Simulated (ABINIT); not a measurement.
# Quasiparticle gap of TlCl (Pm-3m) in ABINIT, part 3 of 3

Aim: the G0W0 gap of TlCl (Pm-3m) on PBE with spin-orbit coupling, step by step.

ABINIT 10.8.3; PBE and many-body steps on it, plane waves. Known limits of the many-body steps: not at the basis limit; screening head approximate; coarse k mesh.

So far. Step 4 (Empty states on the mesh, 4×4×4 mesh, 140 bands): On this mesh the gap is 1.599 eV. Step 5 (Screening, 4×4×4 mesh, 128 bands, screening to 119.7 eV): Local fields lower ε∞ by 15 %. On a Γ-centred mesh this coarse the value itself is usually too large, while a short band sum pulls it down.

The database entry behind the starting cell differs from later determinations by our own check (0.1 to 0.3 % short, probably kX units), so it need not match the best structure at ambient conditions.

## Step 6: Self-energy, 4×4×4 mesh, 128 bands, screening to 119.7 eV

The self-energy is evaluated for the states that the input lists, and the levels follow from it, in one-shot runs by the linearised quasiparticle equation.

This step: G0W0 on PBE with spin-orbit coupling, plane waves, norm-conserving pseudopotentials.

Contents of run.abi:

```
acell 3*1.0 Angstrom
rprim 
  3.834000000000 0.000000000000 0.000000000000
  0.000000000000 3.834000000000 0.000000000000
  0.000000000000 0.000000000000 3.834000000000
ntypat 2
znucl 81 17
natom 2
typat 1 2
xred 
  0.000000000000 0.000000000000 0.000000000000
  0.500000000000 0.500000000000 0.500000000000
pp_dirpath "pseudos"
pseudos "Tl.upf, Cl.upf"
ecut 34
nspinor 2
ngkpt 4 4 4
nshiftk 1
shiftk 0 0 0
kptopt 1
chksymbreak 0
istwfk *1
occopt 1
irdwfk 1
optdriver 4
nband 128
gwcalctyp 0
ecutsigx 34
symsigma 0
nkptgw 3
kptgw 
  0.5000000000 0.0000000000 0.0000000000
  0.5000000000 0.5000000000 0.5000000000
  0.0000000000 0.0000000000 0.0000000000
bdgw 
  25 32
  25 34
  25 34
ecuteps 4.4
irdscr 1
ppmodel 1
indata_prefix "in"
outdata_prefix "out"
tmpdata_prefix "tmp"
```

The run is started by

```console
OMP_NUM_THREADS=1 mpirun -n 8 abinit run.abi > log
```

Numbers of over 12 decimals in the logs are rounded to 6 here.

The program printed:

```text
.Version 10.8.3 of ABINIT. v10.8.2 released Aug 2026.

 Symmetries : space group Pm -3 m (#221); Bravais cP (primitive cubic)
[... echo of the input left out ...]
== DATASET  1 ==================================================================
-   mpi_nproc: 8, omp_nthreads: 1 (-1 if OMP is not activated)

--- !DatasetInfo
iteration_state: {dtset: 1, }
dimensions: {natom: 2, nkpt: 10, mband: 128, nsppol: 1, nspinor: 2, nspden: 1, mpw: 3695, }
cutoff_energies: {ecut:  34.0, pawecutdg:  -1.0, }
electrons: {nelect:   2.80000000E+01, charge:   0.00000000E+00, occopt:   1.00000000E+00, tsmear:   1.00000000E-02, }

 SIGMA: Calculation of the GW corrections

 Based on a program developped by R.W. Godby, V. Olevano, G. Onida, and L. Reining.
 Incorporated in ABINIT by V. Olevano, G.-M. Rignanese, and M. Torrent.
.Using double precision arithmetic ; gwpc =  8

[... cell and pseudopotentials left out ...]
--------------------------------------------------------------------------------

 ==== K-mesh for the wavefunctions ====
 Number of points in the irreducible wedge :    10
[... list of points left out ...]
 Together with 48 symmetry operations and time-reversal symmetry
 yields    64 points in the full Brillouin Zone.

 ==== Q-mesh for screening function ====
 Number of points in the irreducible wedge :    10
[... list of points left out ...]
 Together with 48 symmetry operations and time-reversal symmetry
 yields    64 points in the full Brillouin Zone.

 vcoul_init : cutoff-mode = AUXILIARY_FUNCTION
 q-points for optical limit:   1
     1)      0.000010    0.000020    0.000030
 setmesh: FFT mesh size selected  =    40x   40x   40
          total number of points  =        64000

 Number of electrons calculated from density =   28.0000; Expected =   28.0000
 average of density, n =  0.073622
 r_s =    1.4801
 omega_plasma =   26.1733 [eV]

 === KS Band Gaps ===
  >>>> For spin  1
   Minimum direct gap =   1.8986 [eV], located at k-point      :   0.5000  0.0000  0.0000
   Fundamental gap    =   1.5991 [eV], Top of valence bands at :   0.5000  0.0000  0.0000
                                       Bottom of conduction at :   0.5000  0.5000  0.5000
 SIGMA fundamental parameters:
 PLASMON POLE MODEL  1
 number of plane-waves for SigmaX                 3695
 number of plane-waves for SigmaC and W            171
 number of plane-waves for wavefunctions          3695
 number of bands                                   128
 number of independent spin polarizations            1
 number of spinorial components                      2
 number of k-points in IBZ                          10
 number of q-points in IBZ                          10
 number of symmetry operations                      48
 number of k-points in BZ                           64
 number of q-points in BZ                           64
 number of frequencies for dSigma/dE                 9
 frequency step for dSigma/dE [eV]                0.25
 number of omega for Sigma on real axis              0
 max omega for Sigma on real axis  [eV]           0.00
 zcut for avoiding poles [eV]                     0.10

 EPSILON^-1 parameters (SCR file):
 dimension of the eps^-1 matrix on file            171
 dimension of the eps^-1 matrix used               171
 number of plane-waves for wavefunctions          3695
 number of bands                                   128
 number of q-points in IBZ                          10
 number of frequencies                               2
 number of real frequencies                          1
 number of imag frequencies                          1

 matrix elements of self-energy operator (all in [eV])

 Perturbative Calculation

--- !SelfEnergy_ee
iteration_state: {dtset: 1, }
kpoint     : [   0.500,    0.000,    0.000, ]
spin       : 1
KS_gap     :    1.899
QP_gap     :    2.999
Delta_QP_KS:    1.101
data: !SigmaeeData |
     Band     E0 <VxcDFT>   SigX SigC(E0)      Z dSigC/dE  Sig(E)    E-E0       E
       25   3.071 -14.491 -18.741   3.270   0.779  -0.284 -15.254  -0.763   2.308
       26   3.071 -14.491 -18.741   3.270   0.779  -0.284 -15.254  -0.763   2.308
       27   4.134 -14.752 -17.499   1.985   0.798  -0.254 -15.360  -0.608   3.526
       28   4.134 -14.752 -17.499   1.985   0.798  -0.254 -15.360  -0.608   3.526
       29   6.032  -9.478  -5.985  -2.901   0.833  -0.200  -8.985   0.493   6.526
       30   6.032  -9.478  -5.985  -2.901   0.833  -0.200  -8.985   0.493   6.526
       31  10.054 -10.501  -5.845  -3.491   0.827  -0.209  -9.538   0.963  11.018
       32  10.054 -10.501  -5.845  -3.491   0.827  -0.209  -9.538   0.963  11.018

--- !SelfEnergy_ee
iteration_state: {dtset: 1, }
kpoint     : [   0.500,    0.500,    0.500, ]
spin       : 1
KS_gap     :    3.609
QP_gap     :    5.144
Delta_QP_KS:    1.535
data: !SigmaeeData |
     Band     E0 <VxcDFT>   SigX SigC(E0)      Z dSigC/dE  Sig(E)    E-E0       E
       25   2.124 -13.760 -18.291   3.396   0.778  -0.286 -14.643  -0.883   1.241
       26   2.124 -13.760 -18.263   3.375   0.778  -0.286 -14.637  -0.877   1.247
[...]
--- !SelfEnergy_ee
iteration_state: {dtset: 1, }
kpoint     : [   0.000,    0.000,    0.000, ]
spin       : 1
KS_gap     :    7.737
QP_gap     :    9.857
Delta_QP_KS:    2.121
data: !SigmaeeData |
     Band     E0 <VxcDFT>   SigX SigC(E0)      Z dSigC/dE  Sig(E)    E-E0       E
[...]
30  10.384 -12.102  -6.964  -3.553   0.815  -0.226 -10.810   1.293  11.677
       31  11.940  -8.957  -4.493  -3.890   0.827  -0.209  -8.482   0.475  12.414
       32  11.940  -8.957  -4.494  -3.889   0.827  -0.209  -8.482   0.475  12.415
       33  11.940  -8.957  -4.494  -3.889   0.827  -0.209  -8.482   0.474  12.414
       34  11.940  -8.957  -4.494  -3.889   0.827  -0.209  -8.482   0.475  12.415

== END DATASET(S) ==============================================================
================================================================================

 -outvars: echo values of variables after computation  --------
           etotal      0.0000000000E+00
            nband         128
             nkpt          10
          spgroup         221
 [... the other variables as echoed above ...]

 Calculation completed.
```

The job ended after 100 s (8 MPI ranks of Arm Neoverse V2, shared host; peak memory 2.3 GiB).

Numbers from this step:

* G0W0 gap on the points computed: 2.860 eV
* starting gap on the mesh: 1.599 eV
* k of the valence top: 0.5, 0, 0
* k of the conduction bottom: 0.5, 0.5, 0.5
* Z at the valence top: 0.798
* Z at the conduction bottom: 0.836
* least direct G0W0 gap on the computed points: 3 eV

The gap on the mesh goes from 1.60 eV to 2.86 eV, a correction of +1.26 eV.

Limits: finite bands, cutoff and mesh; screening head approximate; coarse k mesh. v1 is the top filled band, c1 the lowest empty one. The levels before and after the correction (eV, zero at the valence-band top of each column):

```csv
,conduction bottom,valence top
Kohn-Sham,1.60,0.00
G0W0,2.86,0.00
```

```csv
,level,energy (eV)
Kohn-Sham,(0.5 0 0) v3,-1.063
Kohn-Sham,(0.5 0 0) v2-v1,0.000
Kohn-Sham,(0.5 0 0) c1-c2,1.899
Kohn-Sham,(0.5 0 0) c3,5.920
Kohn-Sham,(0.5 0.5 0.5) v3-v2,-2.010
Kohn-Sham,(0.5 0.5 0.5) v1,-2.010
Kohn-Sham,(0.5 0.5 0.5) c1-c2,1.599
Kohn-Sham,(0.5 0.5 0.5) c3,2.888
G0W0,(0.5 0 0) v3,-1.218
G0W0,(0.5 0 0) v2-v1,0.000
G0W0,(0.5 0 0) c1-c2,3.000
G0W0,(0.5 0 0) c3,7.492
G0W0,(0.5 0.5 0.5) v3-v2,-2.279
G0W0,(0.5 0.5 0.5) v1,-2.284
G0W0,(0.5 0.5 0.5) c1-c2,2.860
G0W0,(0.5 0.5 0.5) c3,3.891
```

## Step 7: Where the time went

Times are wall times on 8 MPI ranks of Arm Neoverse V2, shared host, good to a factor of about two.

| step | time | share | memory (GiB) |
| --- | --- | --- | --- |
| ground state | 27 s | 9 % | 0.64 |
| bands along the symmetry lines | 29 s | 10 % | 0.64 |
| empty states on the mesh | 84 s | 28 % | 0.71 |
| screening | 59 s | 20 % | 2.5 |
| self-energy | 100 s | 33 % | 2.3 |

## Step 8: What came out

| Quantity | Value |
| --- | --- |
| PBE gap | 1.60 eV, indirect |
| G0W0 gap on the mesh | 2.86 eV |
| GW settings | 4×4×4 mesh, 128 bands, screening to 119.7 eV, Godby-Needs plasmon pole |
| known limits | not at the basis limit; screening head approximate; coarse k mesh |

**Reading.** G0W0 moves the gap on the mesh from 1.60 eV to 2.86 eV (+1.26 eV), with Z of 0.80 and 0.84 at the edges. Local fields lower the RPA ε∞ on this mesh from 7.27 to 6.19; a Γ-centred mesh this coarse tends to raise both, most where the direct gap is narrow, while a short band sum lowers them. Only 3 of the mesh's irreducible points were corrected, so a valley elsewhere could overtake. Bands and cutoff are finite, so the gap is not at the basis limit. The miss can reach some tenths of an eV and take either sign; the mesh is an error of its own. In the G0W0 run levels were corrected at 3 k points alone, so a gap called «on the mesh» is the least over those, and an edge elsewhere would be missed. The 4×4×4 mesh is coarse for this cell, which bears on the long-range parts of exchange and screening. The long-wavelength limit of the screening leaves out the non-local commutator, which shifts ε∞.

[Paths, hosts, dates, memory and timing lines, banners, echoed tables and standing remarks are left out of the program output.]

[Logs are printed without paths, hosts, clocks, repeated set-up lines and the standing remarks that a program may print on its own settings, such as how far it seeks lower states.]

[Runs of the session that timed out or met a known fault of the program may be left out.]

[Hosts, paths, dates, database ids (printed as entryN), source tags and the programs' standing remarks are cut or masked in the printed files.]

[G0W0 gaps are taken among the corrected bands and points alone; a level outside them can change the order at an edge.]

[Where the unnamed code stands beside ABINIT at settings called matched, ABINIT's density can come from a denser mesh and the files from another edition; pairs whose starting gaps differed by over 0.03 eV were left out, so agreement reads better than it is.]
